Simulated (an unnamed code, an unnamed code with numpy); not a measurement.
# Electron–phonon renormalisation of the gap of BAs, part 3 of 5

Wanted: the zero-point renormalisation and temperature dependence of the gap of BAs. The cell was relaxed beforehand at this level; its volume lies 2.8 % under that of the starting entry.

unnamed code; DFT LDA, scalar-relativistic, plane waves, PAW.

So far, gap on the ground-state mesh (eV): step 2 (tight relaxation) 1.10; step 3 (effective masses) 1.10. Also highest frequency on the path or at a solved wavevector (cm⁻¹): step 5 (phonons, k-mesh 10×10×10, q mesh 2×2×2) 741.

## (6) Reference at rest, 16 atoms

The undisplaced cell with the same mesh and settings, so that errors cancel in the differences.

System of this step: BAs. Symmetry: F-43m, No. 216, cubic system. The conventional cell has a = 4.732 Å, b = 4.732 Å, c = 4.732 Å, α = 90.00°, β = 90.00°, γ = 90.00°. Nearest to B lie 4 As at 2.05 Å. Nearest to As lie 4 B at 2.05 Å. Farther neighbours are not listed.

File input.yaml:

```yaml
crystal:
  lattice:
    - [0.0, 4.7320798554, 4.7320798554]
    - [4.7320798554, 0.0, 4.7320798554]
    - [4.7320798554, 4.7320798554, 0.0]
  atoms:
    - { symbol: B, position: [0.0, 0.0, 0.0] }
    - { symbol: B, position: [0.5, 0.0, 0.0] }
    - { symbol: B, position: [0.0, 0.5, 0.0] }
    - { symbol: B, position: [0.5, 0.5, 0.0] }
    - { symbol: B, position: [0.0, 0.0, 0.5] }
    - { symbol: B, position: [0.5, 0.0, 0.5] }
    - { symbol: B, position: [0.0, 0.5, 0.5] }
    - { symbol: B, position: [0.5, 0.5, 0.5] }
    - { symbol: As, position: [0.375, 0.375, 0.375] }
    - { symbol: As, position: [0.875, 0.375, 0.375] }
    - { symbol: As, position: [0.375, 0.875, 0.375] }
    - { symbol: As, position: [0.875, 0.875, 0.375] }
    - { symbol: As, position: [0.375, 0.375, 0.875] }
    - { symbol: As, position: [0.875, 0.375, 0.875] }
    - { symbol: As, position: [0.375, 0.875, 0.875] }
    - { symbol: As, position: [0.875, 0.875, 0.875] }
kpoints:
  mp_grid: { grid: [3, 3, 3] }
hamiltonian:
  xc: lda
scf:
  occupations: { method: gaussian, width: 0.01 }
  n_extra_bands: 8
output:
  stress: true
  eigenvalues: true
  eigenstates:
    kpoints:
      - [0.0, 0.0, 0.0]
      - [1.0, 0.802951816, 0.802951816]
      - [0.802951816, 1.0, 0.802951816]
      - [0.802951816, 0.802951816, 1.0]
```

Run with:

```
$ dft run input.yaml --threads 16 --pin off --max-ram 61440MiB --backend cuda --events-out ev --progress --plain --runs-dir out
```

Numbers of over 12 decimals in the logs are rounded to 6 here.

The log of the run:

```text
[...]
GPU FFT provider: cuFFT
GPU libraries: cuBLAS 13.8.1, cuFFT 12.4.0, cuSOLVER 12.3.2
[...]
Crystal: 16 atoms, lattice volume = 211.927 Å³
Basis set: ecut = 420 eV, 4111 PW (Γ)
Bands: 80, of which v1, the nominal top of the filled ones, is band 72 counted from 1 (71 counted from 0)
Symmetry: 192 space group operations
[...]
k-points: 4 of 27 (time reversal used)
[...]
GPU buffer pool allocated for 91125 grid points (all kernels)
[...]
SCF iter   1: F=—  HF=-39388.114786 eV  |F-HF|=—  |Δ(HF+E_count)|=         —  Δρ=7.06e-3  dr2=1.02e-1  ethr=1.77e-3  ⟨swp⟩=7.0  Hψ=1231  notcnv=0
[...]
SCF iter   7: F=-39388.076987 eV  HF=-39388.076988 eV  |F-HF|=1.69e-8  |Δ(HF+E_count)|=   7.54e-8  Δρ=2.09e-6  dr2=9.61e-9  ethr=6.94e-11  ⟨swp⟩=9.0  Hψ=1237  notcnv=0
SCF 1 converged in 7 iterations: F = -39388.076987 eV  dr2 = 9.61e-9
[...]
SCF converged after 7 iterations
Free energy (F): -39388.076987 eV
[...]
Internal energy: -39388.076987 eV  (E = F + TS)
E sigma→0 (E₀):  -39388.076987 eV
Fermi energy:    11.907021 eV
[...]
--- Stress (GPa, compression-positive) ---
        0.051421      -0.000000      -0.000000
       -0.000000       0.051421      -0.000000
        0.000000      -0.000000       0.051421
  P = ⅓ Tr σ = 0.0514 GPa (0.514 kbar)
--- Band table (eV) ---
  k-point 0: bands = [... 68 lower, 9.4389, 11.3030, 11.3030, 11.3030, 12.6154, 12.6154, 12.6154, 12.6981, ... 4 higher]
  k-point 1: bands = [... 68 lower, 9.7502, 9.7502, 10.6020, 10.6020, 13.0715, 13.0715, 13.0715, 14.3011, ... 4 higher]
  k-point 2: bands = [... 68 lower, 9.3219, 9.3219, 9.5397, 9.5397, 12.5111, 13.5092, 14.3769, 14.8767, ... 4 higher]
  k-point 3: bands = [... 68 lower, 8.6285, 8.7172, 8.7172, 10.3928, 13.7420, 14.0100, 14.0100, 15.0733, ... 4 higher]
```

It took 1.5 s on 1 × NVIDIA GB200 with 16 threads of Arm Neoverse V2, shared host; peak memory 1.1 GiB.

This step gave:

```
free energy     : -39388.0770 eV
pressure        : 0.05142 GPa
energy per atom : -2461.7548 eV
```

From the run's Fermi level; bands 1 to 72 are filled. Levels at the listed points:

| k1 | k2 | k3 | band 70 (eV) | band 71 (eV) | band 72 (eV) | band 73 (eV) | band 74 (eV) | band 75 (eV) |
| --- | --- | --- | --- | --- | --- | --- | --- | --- |
| 0 | 0 | 0 | -0.6041 | -0.6041 | -0.6041 | 0.7084 | 0.7084 | 0.7084 |
| 1 | 0.803 | 0.803 | -1.548 | -1.446 | -1.446 | 0.4966 | 1.558 | 1.758 |
| 0.803 | 1 | 0.803 | -1.548 | -1.446 | -1.446 | 0.4966 | 1.558 | 1.758 |
| 0.803 | 0.803 | 1 | -1.548 | -1.446 | -1.446 | 0.4966 | 1.558 | 1.758 |

The run ends at a pressure of 0.05 GPa.

## (7) Thermal line, sign 1

All modes are displaced at once by their r.m.s. amplitudes at 0 K with random signs.

input.yaml, the sections that differ from step 6:

```yaml
crystal:
  lattice:
    - [0.0, 4.7320798554, 4.7320798554]
    - [4.7320798554, 0.0, 4.7320798554]
    - [4.7320798554, 4.7320798554, 0.0]
  atoms:
    - { symbol: B, position: [-0.0050927308, 0.0073358639, 0.0055801692] }
    - { symbol: B, position: [0.5034391317, -0.004672356, -0.0001889303] }
    - { symbol: B, position: [0.0107529654, 0.5042008068, -0.0028514557] }
    - { symbol: B, position: [0.5070382885, 0.5041685605, -0.0047902973] }
    - { symbol: B, position: [-0.0059876869, -0.0053092392, 0.5050344094] }
    - { symbol: B, position: [0.5045971713, -0.0143492672, 0.5057017413] }
    - { symbol: B, position: [-0.0020817939, 0.4960273001, 0.5038603658] }
    - { symbol: B, position: [0.4953368932, 0.5033921965, 0.5193766861] }
    - { symbol: As, position: [0.3761037225, 0.38101471, 0.3705905353] }
    - { symbol: As, position: [0.8679181008, 0.3719628232, 0.3755812753] }
    - { symbol: As, position: [0.3846734812, 0.8689643547, 0.3711236919] }
    - { symbol: As, position: [0.8822565417, 0.8699126477, 0.3730857002] }
    - { symbol: As, position: [0.364042053, 0.3810549218, 0.8815123657] }
    - { symbol: As, position: [0.8811696555, 0.3683787898, 0.8803008526] }
    - { symbol: As, position: [0.3784090944, 0.8848402236, 0.8628282831] }
    - { symbol: As, position: [0.8642727545, 0.8751998287, 0.8804002143] }
# kpoints, hamiltonian, scf, output: as in step 6
```

The log of the run:

```text
[...]
GPU FFT provider: cuFFT
GPU libraries: cuBLAS 13.8.1, cuFFT 12.4.0, cuSOLVER 12.3.2
[...]
Crystal: 16 atoms, lattice volume = 211.927 Å³
Basis set: ecut = 420 eV, 4111 PW (Γ)
Bands: 80, of which v1, the nominal top of the filled ones, is band 72 counted from 1 (71 counted from 0)
Symmetry: 1 space group operations
[...]
k-points: 14 of 27 (time reversal used)
[...]
GPU buffer pool allocated for 91125 grid points (all kernels)
[...]
SCF iter   1: F=—  HF=-39387.461713 eV  |F-HF|=—  |Δ(HF+E_count)|=         —  Δρ=7.02e-3  dr2=1.00e-1  ethr=1.77e-3  ⟨swp⟩=7.1  Hψ=4515  notcnv=0
[...]
SCF iter   7: F=-39387.424537 eV  HF=-39387.424537 eV  |F-HF|=1.75e-8  |Δ(HF+E_count)|=   6.82e-8  Δρ=2.20e-6  dr2=1.18e-8  ethr=6.94e-11  ⟨swp⟩=8.5  Hψ=4927  notcnv=0
SCF 1 converged in 7 iterations: F = -39387.424537 eV  dr2 = 1.18e-8
[...]
SCF converged after 7 iterations
Free energy (F): -39387.424537 eV
[...]
Internal energy: -39387.424537 eV  (E = F + TS)
E sigma→0 (E₀):  -39387.424537 eV
Fermi energy:    11.962152 eV
[...]
--- Stress (GPa, compression-positive) ---
        0.793856      -0.204065      -1.315012
       -0.204065       0.820161      -0.608117
       -1.315012      -0.608117       0.744653
  P = ⅓ Tr σ = 0.7862 GPa (7.862 kbar)
--- Band table (eV; the first three rows and the last of 14) ---
  k-point 0: bands = [... 68 lower, 9.7491, 11.1247, 11.3786, 11.5387, 12.3856, 12.5131, 12.5466, 12.7530, ... 4 higher]
  k-point 1: bands = [... 68 lower, 9.6626, 9.8929, 10.6668, 10.7695, 12.9385, 13.0970, 13.1533, 14.1699, ... 4 higher]
  k-point 2: bands = [... 68 lower, 9.6258, 9.8643, 10.5042, 10.7853, 12.9033, 13.0358, 13.0946, 14.1428, ... 4 higher]
  k-point 13: bands = [... 68 lower, 8.6335, 8.7939, 8.9023, 10.3522, 13.6367, 13.8558, 13.9946, 14.9634, ... 4 higher]
```

It took 3.1 s on 1 × NVIDIA GB200 with 16 threads; peak memory 1.1 GiB.

This step gave:

```
free energy     : -39387.4245 eV
pressure        : 0.7862 GPa
energy per atom : -2461.7140 eV
```

From the run's Fermi level; bands 1 to 72 are filled. Levels at the listed points:

| k1 | k2 | k3 | band 70 (eV) | band 71 (eV) | band 72 (eV) | band 73 (eV) | band 74 (eV) | band 75 (eV) |
| --- | --- | --- | --- | --- | --- | --- | --- | --- |
| 0 | 0 | 0 | -0.8375 | -0.5836 | -0.4235 | 0.4235 | 0.5509 | 0.5844 |
| 1 | 0.803 | 0.803 | -1.673 | -1.445 | -1.329 | 0.3952 | 1.369 | 1.526 |
| 0.803 | 1 | 0.803 | -1.65 | -1.484 | -1.335 | 0.3968 | 1.366 | 1.527 |
| 0.803 | 0.803 | 1 | -1.695 | -1.413 | -1.329 | 0.3974 | 1.305 | 1.544 |

The run ends at a pressure of 0.79 GPa.

## (8) Displaced supercell, sign -1

The mirror configuration, which cancels the odd orders.

input.yaml, the sections that differ from step 7:

```yaml
crystal:
  lattice:
    - [0.0, 4.7320798554, 4.7320798554]
    - [4.7320798554, 0.0, 4.7320798554]
    - [4.7320798554, 4.7320798554, 0.0]
  atoms:
    - { symbol: B, position: [0.0050927308, -0.0073358639, -0.0055801692] }
    - { symbol: B, position: [0.4965608683, 0.004672356, 0.0001889303] }
    - { symbol: B, position: [-0.0107529654, 0.4957991932, 0.0028514557] }
    - { symbol: B, position: [0.4929617115, 0.4958314395, 0.0047902973] }
    - { symbol: B, position: [0.0059876869, 0.0053092392, 0.4949655906] }
    - { symbol: B, position: [0.4954028287, 0.0143492672, 0.4942982587] }
    - { symbol: B, position: [0.0020817939, 0.5039726999, 0.4961396342] }
    - { symbol: B, position: [0.5046631068, 0.4966078035, 0.4806233139] }
    - { symbol: As, position: [0.3738962775, 0.36898529, 0.3794094647] }
    - { symbol: As, position: [0.8820818992, 0.3780371768, 0.3744187247] }
    - { symbol: As, position: [0.3653265188, 0.8810356453, 0.3788763081] }
    - { symbol: As, position: [0.8677434583, 0.8800873523, 0.3769142998] }
    - { symbol: As, position: [0.385957947, 0.3689450782, 0.8684876343] }
    - { symbol: As, position: [0.8688303445, 0.3816212102, 0.8696991474] }
    - { symbol: As, position: [0.3715909056, 0.8651597764, 0.8871717169] }
    - { symbol: As, position: [0.8857272455, 0.8748001713, 0.8695997857] }
# kpoints, hamiltonian, scf, output: as in step 7
```

The log of the run:

```text
[...]
GPU FFT provider: cuFFT
GPU libraries: cuBLAS 13.8.1, cuFFT 12.4.0, cuSOLVER 12.3.2
[...]
Crystal: 16 atoms, lattice volume = 211.927 Å³
Basis set: ecut = 420 eV, 4111 PW (Γ)
Bands: 80, of which v1, the nominal top of the filled ones, is band 72 counted from 1 (71 counted from 0)
Symmetry: 1 space group operations
[...]
k-point 0: bands = [... 68 lower, 9.7589, 11.1122, 11.3728, 11.5675, 12.3799, 12.5129, 12.5919, 12.6810, ... 4 higher]
  k-point 1: bands = [... 68 lower, 9.6666, 9.7487, 10.4726, 10.7519, 12.8657, 12.9445, 13.1250, 14.1360, ... 4 higher]
  k-point 2: bands = [... 68 lower, 9.6179, 9.8984, 10.5461, 10.8157, 12.9388, 13.0143, 13.1629, 14.1472, ... 4 higher]
  k-point 13: bands = [... 68 lower, 8.6957, 8.7972, 8.9298, 10.5072, 13.7026, 13.9174, 14.0644, 14.9596, ... 4 higher]
[key lines of the parts left out:]
SCF converged after 7 iterations
Free energy (F): -39387.428382 eV
Fermi energy:    11.973693 eV
P = ⅓ Tr σ = 0.7894 GPa (7.894 kbar)
```

Wall time 1.7 s (1 × NVIDIA GB200 with 16 threads); peak memory 1.1 GiB; 3.6 s of CPU time.

This step gave:

```yaml
free_energy: -39387.4284 eV
pressure: 0.7894 GPa
energy_per_atom: -2461.7143 eV
```

From the run's Fermi level; bands 1 to 72 are filled. Levels at the listed points:

| k1 | k2 | k3 | band 70 (eV) | band 71 (eV) | band 72 (eV) | band 73 (eV) | band 74 (eV) | band 75 (eV) |
| --- | --- | --- | --- | --- | --- | --- | --- | --- |
| 0 | 0 | 0 | -0.8615 | -0.6009 | -0.4062 | 0.4062 | 0.5392 | 0.6182 |
| 1 | 0.803 | 0.803 | -1.688 | -1.454 | -1.332 | 0.3855 | 1.358 | 1.491 |
| 0.803 | 1 | 0.803 | -1.658 | -1.497 | -1.328 | 0.3898 | 1.351 | 1.549 |
| 0.803 | 0.803 | 1 | -1.719 | -1.421 | -1.32 | 0.3837 | 1.34 | 1.517 |

The run ends at a pressure of 0.79 GPa.

## (9) The gap's renormalisation, supercell 2×2×2, supercell k mesh 3×3×3

Each thermal configuration displaces all atoms of the supercell along all modes at once, with r.m.s. amplitudes and random signs, and is paired with its mirror image. A pair's edges are averaged and taken against the cell at rest. The pairs give the spread. Only the first pair of displaced runs is shown.

This step: DFT LDA, scalar-relativistic, plane waves, PAW (unnamed code with numpy post-processing).

Numbers from this step:

| Property | Result |
| --- | --- |
| gap at rest | 1.101 eV |
| modes left out | 0 |
| atoms | 16 |
| zero point renormalisation | -71.1 meV |
| Fröhlich term left out | -1.5 meV at 0 K: isotropic Froehlich term of the waves longer than the supercell, not in the shifts above |

Fixed cell; edges from the mean electrostatic potential; means over the degenerate sets; no Froehlich term for waves longer than the supercell; rows above 0 K are left out, by a rule for cells under 30 atoms. Renormalisation, by row:

| T (K) | pairs of lines | gap shift (meV) | standard error (meV) | valence edge (meV) | conduction edge (meV) | potential energy (meV/atom) | harmonic value (meV/atom) | pressure change (GPa) |
| --- | --- | --- | --- | --- | --- | --- | --- | --- |
| 0 | 6 | -71.1 | 4.1 | 28.4 | -42.7 | 40.53 | 40.52 | 0.74 |

## (10) Phonons, k-mesh 12×12×12, q mesh 3×3×3

This step: DFT LDA, scalar-relativistic, plane waves, PAW (unnamed code).

System of this step: BAs. It takes space group F-43m (No. 216, cubic). Conventional cell: a = 4.732 Å, b = 4.732 Å, c = 4.732 Å, α = 90.00°, β = 90.00°, γ = 90.00°. Nearest to B lie 4 As at 2.05 Å. Nearest to As lie 4 B at 2.05 Å. Farther neighbours are not listed.

File input.yaml:

```yaml
crystal:
  lattice:
    - [0.0, 2.3660399277, 2.3660399277]
    - [2.3660399277, 0.0, 2.3660399277]
    - [2.3660399277, 2.3660399277, 0.0]
  atoms:
    - { symbol: B, position: [0.0, 0.0, 0.0] }
    - { symbol: As, position: [0.75, 0.75, 0.75] }
kpoints:
  mp_grid: { grid: [12, 12, 12] }
hamiltonian:
  xc: lda
scf:
  occupations: { method: fixed }
output:
  eigenvalues: true
phonons:
  method: dfpt
  qmesh: [3, 3, 3]
  temperatures: { t_max: 1000, t_step: 50 }
  qpath:
    path:
      - [[0.0, 0.0, 0.0], [0.5, 0.0, 0.5], [0.5, 0.25, 0.75], [0.375, 0.375, 0.75], [0.0, 0.0, 0.0], [0.5, 0.5, 0.5], [0.625, 0.25, 0.625], [0.5, 0.25, 0.75], [0.5, 0.5, 0.5], [0.375, 0.375, 0.75]]
      - [[0.625, 0.25, 0.625], [0.5, 0.0, 0.5]]
    npoints: 10
```

The log of the run:

```text
[...]
Crystal: 2 atoms, lattice volume = 26.491 Å³
Basis set: ecut = 420 eV, 531 PW (Γ), exchange–correlation on 48×48×48 points (8 copies of the dense FFT grid, shifted against one another)
Bands: 13, of which v1, the nominal top of the filled ones, is band 9 counted from 1 (8 counted from 0)
Symmetry: 24 space group operations
k-points: 72 of 1728 (time reversal used)
[...]
optical modes at Γ + LO–TO along q̂ = [0.0000, 1.0000, 0.0000]:
      ω (cm⁻¹)  modes    IR ((D/Å)²/amu)
        699.99      2             1.4220
        704.22      1             0.7110
  optical modes at Γ + LO–TO along q̂ = [0.0000, 0.0000, 1.0000]:
      ω (cm⁻¹)  modes    IR ((D/Å)²/amu)
        699.99      2             1.4220
        704.22      1             0.7110
--- Phonons (arbitrary-q DFPT): 4 irreducible q on the 3×3×3 mesh ---
[...]
interpolated dispersion: 103 rows × 6 modes
[...]
[key lines of the parts left out:]
SCF converged after 8 iterations
Free energy (F): -4923.529047 eV
Fermi energy:    11.296557 eV
```

The job ended after 5.7 s (1 × NVIDIA GB200 with 16 threads; peak memory 1.3 GiB).

LO-TO term included. Phonon branches along the path, in cm⁻¹:

| point | branch 1 | branch 2 | branch 3 | branch 4 | branch 5 | branch 6 |
| --- | --- | --- | --- | --- | --- | --- |
| Γ | 0 | 0 | 0 | 700 | 700 | 704 |
| halfway | 150 | 150 | 233 | 670 | 670 | 724 |
| X | 191 | 191 | 319 | 629 | 629 | 736 |
| halfway | 203 | 214 | 304 | 629 | 636 | 728 |
| W | 215 | 251 | 274 | 628 | 645 | 719 |
| halfway | 201 | 246 | 284 | 630 | 644 | 721 |
| K | 187 | 245 | 290 | 632 | 642 | 723 |
| halfway | 132 | 172 | 237 | 675 | 681 | 710 |
| Γ | 0 | 0 | 0 | 700 | 700 | 704 |
| halfway | 110 | 110 | 225 | 686 | 686 | 710 |
| L | 139 | 139 | 310 | 673 | 673 | 710 |
| halfway | 165 | 205 | 297 | 655 | 661 | 714 |
| U | 187 | 245 | 290 | 632 | 642 | 723 |
| halfway | 201 | 246 | 284 | 630 | 644 | 721 |
| W | 215 | 251 | 274 | 628 | 645 | 719 |
| halfway | 175 | 216 | 293 | 648 | 660 | 714 |
| L | 139 | 139 | 310 | 673 | 673 | 710 |
| halfway | 165 | 205 | 297 | 655 | 661 | 714 |
| K | 187 | 245 | 290 | 632 | 642 | 723 |
| jump to U | 187 | 245 | 290 | 632 | 642 | 723 |
| halfway | 190 | 210 | 312 | 629 | 632 | 732 |
| X | 191 | 191 | 319 | 629 | 629 | 736 |

The phonon branches as a text plot (rows in cm⁻¹):

```
    721 | ***********************   *****************************
    690 |****                ************
    660 |    ***     **   ***            ******  ************
    629 |       ***********                  ********       *****
    598 |
    568 |
    537 |
    506 |
    476 |
    445 |
    414 |
    384 |
    353 |
    322 |       ****                     **            ***     **
    292 |      *    ** ***             **  *******  ***   *****
    261 |     *      ***  ***                 *  ***         *
    230 |    *      *   ** * *        *      * **   **      * *
    199 |   *   **********  * *      *      *  ******     ** ****
    169 |     **          ** * *           ****      *** ****
    138 |  ***              ***     *  *****           ***
    107 | **                  ***    **
     77 | *                    **   *
     46 |*                      ** *
     15 |                        ***
         Γ       X    W  K        Γ      L     U  W     L   K|U X
```

The highest branch reaches 736 cm⁻¹ on this path, at X. No branch goes imaginary on this path.

(Continued in part 4 of 5.)

[Launcher and loader lines and one remark on files are left out of these logs.]

[Logs are printed without paths, hosts, clocks, repeated set-up lines and the standing remarks that a program may print on its own settings, such as how far it seeks lower states.]

[Hosts, paths, dates, database ids (printed as entryN), source tags and the programs' standing remarks are cut or masked in the printed files.]
